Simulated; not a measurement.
# The vacancy V_O in SnO2 (P4_2/mnm) at charge +1, part 2 of 2

Aim: the structure, spin and electronic states of V_O in SnO2 (P4_2/mnm) with charge +1. The model is a cell of 72 host atoms with 1 O taken out.

Plane-wave PAW DFT, r2SCAN and PBEsol; relaxation and single points of a defect supercell at fixed charge in a uniform background.

So far: The starting structure; Relaxation, r2SCAN.

## (2) Relaxation, r2SCAN (continued)

Level of this step: plane-wave PAW DFT, r2SCAN; relaxation of all atoms of a defect supercell at fixed charge in a uniform background; PAW set soft_1.

Step by step:

| step | energy less that of the first step (eV) | largest force component (eV/Å) |
| --- | --- | --- |
| 1 | 0.0000 | 2.6297 |
| 2 | -1.4997 | 0.7475 |
| 3 | -1.7540 | 0.0524 |
| 4 | -1.7554 | 0.0121 |

The atoms that moved most (Å, from the sites as typed, ahead of the random displacement, the mean shift of all atoms taken out):

| atom | dx | dy | dz | length |
| --- | --- | --- | --- | --- |
| Sn25 | -0.083 | 0.083 | 0.000 | 0.118 |
| Sn67 | 0.042 | -0.041 | 0.054 | 0.080 |
| Sn61 | 0.040 | -0.041 | -0.054 | 0.079 |
| O34 | 0.055 | -0.042 | -0.029 | 0.074 |
| O29 | 0.041 | -0.054 | 0.029 | 0.074 |
| O35 | 0.039 | -0.052 | -0.028 | 0.071 |
| O28 | 0.052 | -0.039 | 0.027 | 0.071 |
| O27 | -0.035 | 0.036 | 0.000 | 0.050 |

The largest force component ends at 0.0121 eV/Å, within the tolerance of 0.02 eV/Å. The energy fell by 1.76 eV, counted from the randomly displaced start.

The atoms nearest to the centre after the run:

| atom | distance (Å) |
| --- | --- |
| Sn61 | 2.146 |
| Sn67 | 2.149 |
| Sn25 | 2.171 |
| O44 | 2.571 |
| O29 | 2.844 |
| O34 | 2.846 |
| O35 | 2.847 |
| O28 | 2.848 |
| O64 | 2.882 |
| O18 | 2.884 |
| O70 | 2.884 |
| O12 | 2.885 |

## (3) Single point

The relaxed structure is kept and the sampling changed to a 2×2×2 shifted mesh. This run also reports how far each state near the gap is spread, and the spin density at the nuclei.

The sampling is now a 2×2×2 shifted mesh.

Input file qp1_M1.point/input.yaml:

```yaml
crystal:
  checkpoint: "../qp1_M1.relax.run"
  host: checkpoint
total_charge: 1
basis:
  ecutwfc: 500
  xc_grid: 2
hamiltonian:
  xc: r2scan
  pseudopotentials: { kind: paw, paw: { folder: soft_1 } }
kpoints:
  mp_grid: { grid: [2, 2, 2], shift: [0.5, 0.5, 0.5] }
magnetization:
  spin_polarized: true
  initial_magnetization: 1
  spin_locking: { lock_magnetization: hard }
scf:
  occupations: { method: fermi_dirac, width: 0.01 }
  max_iter: 60
output:
  forces: true
  eigenvalues: true
  charged_corrections:
    epsilon: [4.6, 4.6, 4.91]
    static_epsilon: [13.48, 13.48, 10.42]
    defect_position: [0.402971, 0.597029, 0.5]
  eigenstates: { localisation: true }
  populations: true
  efg: {}
  band_densities: [{ bands: [v1, v1] }, { bands: [c1, c1] }]
  write_density: true
  write_potential: true
  volumetric_format: npy
  elf: true
checkpoint:
  read: "../qp1_M1.relax.run"
  write: "../qp1_M1.point.run"
  compress: false
  write_wavefunctions: false
  write_every: 100000
```

On the command line:

```
$ dft run input.yaml --threads 4 --pin off --max-ram 15073MiB --backend cpu --events-out ev --progress --plain --runs-dir out
```

Numbers of over 12 decimals in the logs are rounded to 6 here.

Log:

```text
[...]
crystal.checkpoint: the structure is that of <dir>, a `relax` run, at its step 4: its result, under r2scan at a charge of 1 e; 71 atoms read, 0 with a starting moment; crystal.structure_sha256 for this input is
Sn: output.efg is read without spin–orbit coupling, which moves field gradients at and beside such atoms by some per cent and up to a factor of two; PAW files take it under magnetization.noncollinear and magnetization.spin_orbit
[...]
Crystal: 71 atoms, lattice volume = 869.415 Å³
Basis set: ecut = 500 eV, 22119 PW (Γ), exchange–correlation on 144×144×144 points (8 copies of the dense FFT grid, shifted against one another)
Bands: 380, of which v1, the nominal top of the filled ones, is band 309 counted from 1 (308 counted from 0)
Symmetry: 1 space group operations
[...]
k-points: 4 of 8 (time reversal used)
[...]
Stability of the state it starts from, as read at its close in the collinear treatment: not read, because the mixer in use, unlike msr1, does not test its closes by its own steps (another_mixer); its run was given moments
Starting moments: Σ|m| = 1 μB on 71 of 71 sites; this step starts from the density that it was given
[...]
SCF iter   7: F=-171670.821909 eV  HF=-171670.821909 eV  |F-HF|=9.55e-9  |Δ(HF+E_count)|=   1.29e-7  Δρ=1.15e-6 (↑1.11e-6 ↓1.15e-6)  dr2=2.49e-8  dr2_τ=4.15e-10  dr2_m=3.68e-10  M=1.000 μB ∫|m|=1.091 μB  ethr=1.62e-11  ⟨swp⟩=9.2  Hψ=18672  notcnv=0
SCF 1 converged in 7 iterations: F = -171670.821909 eV  dr2 = 2.49e-8
[...]
this state was not tested for a lower state beside it, because the mixer in use, unlike msr1, does not test its closes by its own steps (another_mixer; see scf.mixing.algorithm and scf.lower_state_search)
SCF converged after 7 iterations
Magnetization: 1.0000 μB (309.0000 up, 308.0000 down)
Absolute magnetization: 1.0988 μB (∫|ρ↑−ρ↓|, with the PAW one-centre terms)
[...]
Per-site moments (μB) at R_I (Å): [(0.00180222, 0.848239), (0.000404953, 0.847423), (0.00213489, 0.848239), [... 68 left out ...]
Free energy (F): -171670.821909 eV
[...]
Internal energy: -171670.821909 eV  (E = F + TS)
E sigma→0 (E₀):  -171670.821909 eV
Fermi energy:    10.605400 (↑ 11.076499, ↓ 9.822409) eV
[...]
--- Forces (eV/Å), atoms counted from 1 ---
  atom   1  Sn     0.00201200    -0.00271540    -0.00505309
  atom   2  Sn     0.00111926    -0.00272414     0.00037805
  [... 15 atoms left out ...]
  atom  18  O     -0.01854747    -0.01791934    -0.00197392
  [... 6 atoms left out ...]
  atom  25  Sn    -0.01409590     0.01820236     0.00098426
  [... 2 atoms left out ...]
  atom  28  O      0.01081216     0.00290449     0.00968925
  atom  29  O     -0.00795133    -0.00313551     0.00383158
  [... 4 atoms left out ...]
  atom  34  O      0.00227405     0.01016898    -0.00368818
  atom  35  O     -0.00037118    -0.00963608    -0.01004663
  [... 8 atoms left out ...]
  atom  44  O      0.02184779    -0.02001110    -0.00178166
  [... 16 atoms left out ...]
  atom  61  Sn     0.00692745     0.00194602     0.01011871
  [... 2 atoms left out ...]
  atom  64  O      0.01312238     0.01319323     0.00503154
  [... 2 atoms left out ...]
  atom  67  Sn    -0.00404342    -0.00409045    -0.01182000
  [... 4 atoms left out ...]
  max |Σ_I F_I| component: 3.67e-4 eV/Å
--- PAW observables at the nuclei: V_zz in 10²¹ V/m², potentials from the cell's mean, atoms counted from 1 ---
  [... 34 lines on atoms farther from the defect left out ...]
  atom  18  O  V_zz =   -10.714450   η = 0.3183   by run symmetry: allowed
            electrostatic potential = -626.779625 V   contact ρ = 2155.912235 e/Å³   contact ρ_s (e/Å³): all electrons +0.426846, valence +0.459916
  [... 12 lines on atoms farther from the defect left out ...]
  atom  25  Sn V_zz =    -8.599544   η = 0.8017   by run symmetry: allowed
[...]
atom  28  O  V_zz =   -10.186131   η = 0.2507   by run symmetry: allowed
[...]
atom  29  O  V_zz =   -10.189476   η = 0.2539   by run symmetry: allowed
[...]
atom  34  O  V_zz =   -10.188500   η = 0.2545   by run symmetry: allowed
[...]
atom  35  O  V_zz =   -10.188337   η = 0.2507   by run symmetry: allowed
[...]
atom  44  O  V_zz =   -12.224353   η = 0.1002   by run symmetry: allowed
[...]
atom  61  Sn V_zz =   +10.753495   η = 0.1053   by run symmetry: allowed
[...]
atom  64  O  V_zz =   -10.713737   η = 0.3176   by run symmetry: allowed
[...]
atom  67  Sn V_zz =   +10.796442   η = 0.1054   by run symmetry: allowed
[...]
F Makov-Payne    = n/a  (the rows are of the electrons' constant alone; dft place-levels tells what screens the charge)
[...]
--- Band table (eV; the first three rows and the last of 8) ---
[...]
[... further k-points left out ...]
--- Löwdin populations: 71 sites ---
  site symbol       q [e]    m [muB]
     0     Sn     12.1396     0.0055
     1     Sn     12.1330     0.0016
  [... 15 atoms left out ...]
    17      O      6.8486     0.0287
  [... 6 atoms left out ...]
    24     Sn     12.2646     0.1140
  [... 2 atoms left out ...]
    27      O      6.8434     0.0245
    28      O      6.8432     0.0246
  [... 4 atoms left out ...]
    33      O      6.8432     0.0246
    34      O      6.8434     0.0245
  [... 8 atoms left out ...]
    43      O      6.8318     0.0732
  [... 16 atoms left out ...]
    60     Sn     12.2987     0.1725
  [... 2 atoms left out ...]
    63      O      6.8486     0.0289
  [... 2 atoms left out ...]
    66     Sn     12.2975     0.1711
  [... 4 atoms left out ...]
  spilling = 0.005004 (of n_electrons = 617.000000)
--- Band densities, each state counted as filled ---
  window                                       electrons  max residual (eV)  cut levels
  bands: [v1, v1]                    1.000000 + 1.000000             9.7e-5           0
  bands: [c1, c1]                    1.000000 + 1.000000             2.9e-4           0
```

Run time: 5.8 min. Hardware: 4 threads of Arm Neoverse V2, shared host; peak memory 7.9 GiB.

In the SCF lines HF is the Harris–Foulkes energy and dr2 the Hartree energy of the density residual, in eV; the loop may stop once dr2 is under the threshold and the program's other checks hold. Hψ counts applications of the Hamiltonian.

Under r2SCAN at a 2×2×2 shifted mesh the largest force component on this structure is 0.02 eV/Å.

States next to the filling edge at the first k-point, on the run's own zero (eigenstates.tsv). The participation number counts the atoms that a state is spread over, of 71; bands count from 0.

| spin | band | energy (eV) | occupation | participation | largest share on | share |
| --- | --- | --- | --- | --- | --- | --- |
| down | 302 | 8.227 | 1.00 | 31.5 | O46 | 0.06 |
| down | 303 | 8.270 | 1.00 | 29.6 | O17 | 0.06 |
| down | 304 | 8.335 | 1.00 | 29.6 | O3 | 0.06 |
| down | 305 | 8.338 | 1.00 | 31.3 | O40 | 0.06 |
| down | 306 | 8.356 | 1.00 | 35.3 | O56 | 0.05 |
| down | 307 | 8.659 | 1.00 | 44.4 | O3 | 0.03 |
| down | 308 | 10.993 | 0.00 | 22.4 | Sn61 | 0.11 |
| down | 309 | 12.238 | 0.00 | 47.3 | Sn61 | 0.06 |
| down | 310 | 12.740 | 0.00 | 19.5 | Sn25 | 0.18 |
| down | 311 | 13.025 | 0.00 | 24.6 | Sn67 | 0.12 |
| down | 312 | 13.677 | 0.00 | 57.0 | Sn25 | 0.04 |
| up | 303 | 8.262 | 1.00 | 29.0 | O17 | 0.06 |
| up | 304 | 8.324 | 1.00 | 28.6 | O5 | 0.07 |
| up | 305 | 8.327 | 1.00 | 29.6 | O40 | 0.07 |
| up | 306 | 8.345 | 1.00 | 35.0 | O56 | 0.06 |
| up | 307 | 8.648 | 1.00 | 44.0 | O3 | 0.03 |
| up | 308 | 10.232 | 1.00 | 14.5 | Sn61 | 0.14 |
| up | 309 | 12.005 | 0.00 | 62.2 | Sn61 | 0.04 |
| up | 310 | 12.573 | 0.00 | 15.9 | Sn25 | 0.21 |
| up | 311 | 12.792 | 0.00 | 16.4 | Sn67 | 0.15 |
| up | 312 | 13.564 | 0.00 | 59.5 | Sn61 | 0.04 |
| up | 313 | 13.681 | 0.00 | 55.9 | Sn2 | 0.05 |

Under r2SCAN at the first k-point of a 2×2×2 shifted mesh, the highest filled state is spin up, spread over 14 of 71 atoms, and the lowest empty one, 0.76 eV above it, is spin down, spread over 22 of 71 atoms.

Löwdin populations of the atoms near the centre, and their excess over far atoms of the same element, which can also hold differences between inequivalent host sites (the log counts sites from 0):

| atom | distance from the centre (Å) | electrons | excess |
| --- | --- | --- | --- |
| Sn61 | 2.15 | 12.299 | 0.164 |
| Sn67 | 2.15 | 12.298 | 0.163 |
| Sn25 | 2.17 | 12.265 | 0.130 |
| O44 | 2.57 | 6.832 | -0.026 |
| O29 | 2.84 | 6.843 | -0.014 |
| O34 | 2.85 | 6.843 | -0.014 |
| O35 | 2.85 | 6.843 | -0.014 |
| O28 | 2.85 | 6.843 | -0.014 |

The largest moments in the atoms' spheres: O44 0.07, O12 0.03, O64 0.03, O70 0.03, O18 0.03, O29 0.02 μB.

Isotropic hyperfine couplings from the contact spin densities (Fermi contact term with core polarisation, no dipolar part), the largest:

| atom | isotope | distance from the centre (Å) | contact spin density (e/Å³) | A (MHz) |
| --- | --- | --- | --- | --- |
| Sn61 | 119Sn | 2.15 | 10.0 | -2494.3 |
| Sn67 | 119Sn | 2.15 | 9.94 | -2467.8 |
| Sn25 | 119Sn | 2.17 | 4.99 | -1240.0 |
| Sn42 | 119Sn | 4.68 | 1.98 | -491.5 |
| Sn55 | 119Sn | 4.98 | 0.973 | -241.6 |
| Sn54 | 119Sn | 4.83 | 0.956 | -237.3 |
| Sn13 | 119Sn | 4.83 | 0.953 | -236.7 |
| Sn1 | 119Sn | 4.83 | 0.952 | -236.4 |
| Sn66 | 119Sn | 4.83 | 0.949 | -235.7 |
| Sn19 | 119Sn | 3.80 | 0.712 | -176.9 |

Spin density in the ab plane at fractional z = 0.500, through the centre, with atoms of Sn and O within 0.45 Å of it.

Ten even steps from '_' (0.00 e/Å³) to '@' (0.21 e/Å³), each cell a mean:
```
______________________________________________________
______________________________________________________
______________________________________________________
______________________________________________________
______________________________________________________
______________________________________________________
__________________....________________________________
________________..::......____________________________
______________....::::::....__________________________
________________....::::::::..________________________
__________________..::::::::..________________________
__________________....::::..__________________________
______________________..______::::____________________
____________________________::@@**____________________
____________________________..--::::__________________
__________________________________..__________________
______________________________________________________
______________________________________________________
______________________________________________________
______________________________________________________
______________________________________________________
______________________________________________________
______________________________________________________
______________________________________________________
```
Columns run along a (9.5 Å), rows up along b (9.5 Å). Atoms in or near the plane, at fractional coordinates: Sn at (0.25, 0.25), O at (0.10, 0.40), O at (0.40, 0.10), Sn at (0.24, 0.76), O at (0.09, 0.91), Sn at (0.75, 0.25), O at (0.59, 0.41), O at (0.90, 0.10), Sn at (0.75, 0.75), O at (0.60, 0.90), O at (0.90, 0.60).

Electrostatic potential energy in the ab plane at fractional z = 0.500, through the centre, with atoms of Sn and O within 0.45 Å of it. With pseudopotentials it is smooth inside the atoms' cores, unlike the true potential.

Ten even steps from '0' (-28 eV) to '9' (16 eV), each cell a mean:
```
864589999999888646999999998
820049999999996001799999999
820048778899996100688889999
974463225789999635643368999
999733652589999997335326899
999726993489999986279825899
999733762589999986258626899
999863224789999998522247789
999987777899999998876772017
999999999999999999999971004
899999999999988999999994127
889999999999888899999999888
875699999999888547999999998
820059999999995001899999999
820038888999995001788889999
973365335789999546643468999
999852442589999987335327899
999734994379999986279825899
999733883389999986269626899
999862222678999998422247789
999987667511499998866672027
999999899300189999998970005
899999999611488999999994127
889999999988888899999999888
```
Columns run along a (9.5 Å; values clipped at the 3rd and 97th percentile), rows up along b (9.5 Å). Atoms in or near the plane, at fractional coordinates: Sn at (0.25, 0.25), O at (0.10, 0.40), O at (0.40, 0.10), Sn at (0.24, 0.76), O at (0.09, 0.91), Sn at (0.75, 0.25), O at (0.59, 0.41), O at (0.90, 0.10), Sn at (0.75, 0.75), O at (0.60, 0.90), O at (0.90, 0.60).

Valence density in the ab plane at fractional z = 0.500, through the centre, with atoms of Sn and O within 0.45 Å of it. It is the smooth field of the valence electrons, not physical close to the nuclei.

Values in units of 1e0 e/Å³, 13 rows by 16 columns, each cell a mean:
```
0.9 3.7 1.8 0.2 0.0 0.1 0.1 0.1 0.7 3.3 2.0 0.2 0.0 0.1 0.1 0.2
1.1 4.7 2.3 0.5 0.3 0.1 0.1 0.1 0.9 4.7 2.7 0.5 0.3 0.1 0.1 0.1
0.1 0.4 0.8 5.2 5.6 0.7 0.1 0.0 0.1 0.4 0.6 3.7 5.5 1.0 0.1 0.0
0.0 0.1 0.6 5.4 5.8 0.7 0.1 0.0 0.0 0.1 0.4 4.9 7.4 1.4 0.3 0.1
0.2 0.1 0.1 0.4 0.4 0.1 0.1 0.1 0.0 0.1 0.1 0.4 0.6 1.1 3.7 1.6
0.2 0.1 0.1 0.0 0.0 0.0 0.1 0.1 0.1 0.1 0.1 0.0 0.1 1.2 4.8 2.1
0.3 0.8 0.5 0.1 0.0 0.0 0.1 0.1 0.4 1.0 0.6 0.1 0.0 0.2 0.4 0.3
1.2 5.7 2.9 0.3 0.1 0.1 0.1 0.1 1.3 6.0 2.8 0.3 0.1 0.1 0.1 0.1
0.5 2.1 1.3 1.2 1.4 0.3 0.1 0.1 0.5 1.8 1.1 1.1 1.5 0.3 0.1 0.1
0.1 0.1 0.6 6.4 8.6 1.4 0.1 0.0 0.0 0.1 0.5 6.2 8.8 1.5 0.1 0.0
0.1 0.1 0.3 2.3 3.1 0.9 1.0 0.5 0.1 0.1 0.2 2.1 3.1 0.9 1.1 0.5
0.2 0.1 0.1 0.1 0.2 1.6 6.0 2.4 0.2 0.1 0.1 0.1 0.2 1.6 6.1 2.4
0.2 0.2 0.1 0.0 0.1 0.6 2.0 0.9 0.2 0.2 0.1 0.0 0.1 0.5 1.9 0.9
```
Columns run along a (9.5 Å), rows up along b (9.5 Å). Atoms in or near the plane, at fractional coordinates: Sn at (0.25, 0.25), O at (0.10, 0.40), O at (0.40, 0.10), Sn at (0.24, 0.76), O at (0.09, 0.91), Sn at (0.75, 0.25), O at (0.59, 0.41), O at (0.90, 0.10), Sn at (0.75, 0.75), O at (0.60, 0.90), O at (0.90, 0.60).

## (4) Single point, PBEsol

PBEsol on the same structure is run to see how far the result rests on the functional, though not on the errors that semilocal functionals share; the sampling changes too, to one point at (¼, ¼, ¼), so differences hold both changes.

The sampling is now one point at (¼, ¼, ¼).

Input file qp1_M1.pbesol/input.yaml:

```yaml
crystal:
  checkpoint: "../qp1_M1.relax.run"
  host: checkpoint
total_charge: 1
basis:
  ecutwfc: 420
  xc_grid: 2
hamiltonian:
  xc: pbesol
  pseudopotentials: { kind: paw, paw: { folder: soft_1 }, xc_functional: pbe }
kpoints:
  mp_grid: { grid: [1, 1, 1], shift: [0.25, 0.25, 0.25] }
magnetization:
  spin_polarized: true
  initial_magnetization: 1
  spin_locking: { lock_magnetization: hard }
scf:
  occupations: { method: fermi_dirac, width: 0.01 }
  max_iter: 60
output:
  forces: true
  eigenvalues: true
  charged_corrections:
    epsilon: [4.6, 4.6, 4.91]
    static_epsilon: [13.48, 13.48, 10.42]
    defect_position: [0.402971, 0.597029, 0.5]
checkpoint:
  write: "../qp1_M1.pbesol.run"
  compress: false
  write_wavefunctions: false
  write_every: 100000
```

Log:

```text
[...]
Crystal: 71 atoms, lattice volume = 869.415 Å³
Basis set: ecut = 420 eV, 16953 PW (Γ), exchange–correlation on 128×128×144 points (8 copies of the dense FFT grid, shifted against one another)
Bands: 380, of which v1, the nominal top of the filled ones, is band 309 counted from 1 (308 counted from 0)
Symmetry: 1 space group operations
[...]
k-points: 1
[...]
Starting moments: Σ|m| = 1 μB on 71 of 71 sites
[...]
SCF iter   1: F=—  HF=-169174.879567 eV  |F-HF|=—  |Δ(HF+E_count)|=         —  Δρ=3.61e-2 (↑3.51e-2 ↓3.61e-2)  dr2=3.31e1  dr2_m=2.59e-2  M=1.000 μB ∫|m|=1.008 μB  β_m=0.30  ethr=3.10e-3  ⟨swp⟩=5.0  Hψ=2748  notcnv=0  defer=100
[...]
--- Forces (eV/Å), atoms counted from 1 ---
  atom   1  Sn    -0.01170256    -0.01284802    -0.02065343
  atom   2  Sn     0.01008856    -0.01154794     0.00028789
  [... 15 atoms left out ...]
  atom  18  O     -0.01158834     0.04306528    -0.03464757
  [... 6 atoms left out ...]
  atom  25  Sn    -0.08749887     0.09106977     0.00121120
  [... 2 atoms left out ...]
  atom  28  O      0.07502344    -0.02146858     0.02071450
  atom  29  O      0.02795387    -0.07743736     0.02481274
  [... 4 atoms left out ...]
  atom  34  O      0.07657990    -0.02610959    -0.02456810
  atom  35  O      0.02365964    -0.07362258    -0.02122934
  [... 8 atoms left out ...]
  atom  44  O     -0.09641920     0.09798591    -0.00214059
  [... 16 atoms left out ...]
  atom  61  Sn     0.07274646    -0.07475693    -0.13169093
  [... 2 atoms left out ...]
  atom  64  O     -0.04810141     0.00604352     0.03764297
  [... 2 atoms left out ...]
  atom  67  Sn     0.07245301    -0.06952329     0.12968295
  [... 4 atoms left out ...]
  max |Σ_I F_I| component: 2.76e-5 eV/Å
[...]
--- Band table (eV) ---
[...]
[key lines of the parts left out:]
SCF converged after 11 iterations
Magnetization: 1.0000 μB (309.0000 up, 308.0000 down)
Free energy (F): -169166.967107 eV
Fermi energy:    10.488334 (↑ 10.979695, ↓ 9.821756) eV
```

Wall time 53 s (4 threads); peak memory 3.2 GiB.

Under PBEsol at one point at (¼, ¼, ¼) the largest force component on this structure is 0.13 eV/Å, so it isn't at rest in these settings. Filled and empty levels lie 0.37 eV apart, against 0.76 eV under r2SCAN at the same k-points.

The largest moments in the atoms' spheres: O44 0.06, O12 0.03, O70 0.03, O64 0.02, O18 0.02, O28 0.02 μB.

From the caveats of place-levels on the r2SCAN run of this state at a 2×2×2 shifted mesh, each cut to its opening words:

- charge +1 (1 μB): it parts from the run at its places by a charge that spreads by about 2 Å along one vector (1.7 Å or more is wide), by its potential at epsilon [4.6, 4.6, [...]
- charge +1 (1 μB): its displacements don't fall off away from the defect: farther atoms stand 0.022 Å off the host's places
- charge +1 (1 μB): flagged: stability check not made

## (5) Summary of results

- charge: +1
- total moment: 1.00 μB, locked in the input
- energy gained in the first finished relaxation of this state as set up: 1.76 eV, from the randomly displaced start
- largest displacement from the ideal sites (r2SCAN): 0.12 Å
- atoms nearest to the centre (r2SCAN): Sn 2.15, Sn 2.15, Sn 2.17, O 2.57, O 2.84, O 2.85, O 2.85, O 2.85, O 2.88, O 2.88, O 2.88, O 2.89 Å
- correction by place-levels, image charge and alignment (r2SCAN): 0.07 eV
- highest filled state at the first k-point: spin up, spread over 14 of 71 atoms
- lowest empty state at the first k-point: 0.76 eV above it, spin down, spread over 22 of 71 atoms
- largest contact hyperfine coupling: -2494 MHz (119Sn, Sn61)

**Reading.** At charge +1 the cell relaxes by 1.76 eV from its start (a figure that depends in part on that start) in its first finished relaxation; after the last one (r2SCAN) atoms stand up to 0.12 Å from the ideal sites; at the first k-point the highest filled state is spread over 14 of 71 atoms and the lowest empty one lies 0.76 eV above it. place-levels (r2SCAN) holds charge +1 at 1 μB, and puts (+2/+1) at 1.43 eV and (+1/0) at 1.55 eV above the valence top, with a gap of 1.80 eV. The energy fell by 1.755 eV from the randomly displaced start; against the sites as typed, Sn25 ends farthest off, by 0.12 Å, once the mean shift is taken out. Against a neutral run at the same places, place-levels reads the difference in charge as wide (2.03 Å where it is widest against the cell, wide from 1.66 Å); the carrier so read can be that of either run. Limits: r2SCAN makes the gap too small and tends to spread out bound carriers; spin–orbit coupling, which can matter with heavy atoms, is left out.

[Logs are printed without paths, hosts, clocks, repeated set-up lines and the standing remarks that a program may print on its own settings, such as how far it seeks lower states.]

[Hosts, paths, dates, database ids (printed as entryN), source tags and the programs' standing remarks are cut or masked in the printed files.]

[A defect's name tells the site on which it was built; relaxed atoms can leave that site.]

[For some hosts the program warned that the k-mesh of the response run may be too coarse for force constants and the static dielectric constant; such warnings are not shown here.]
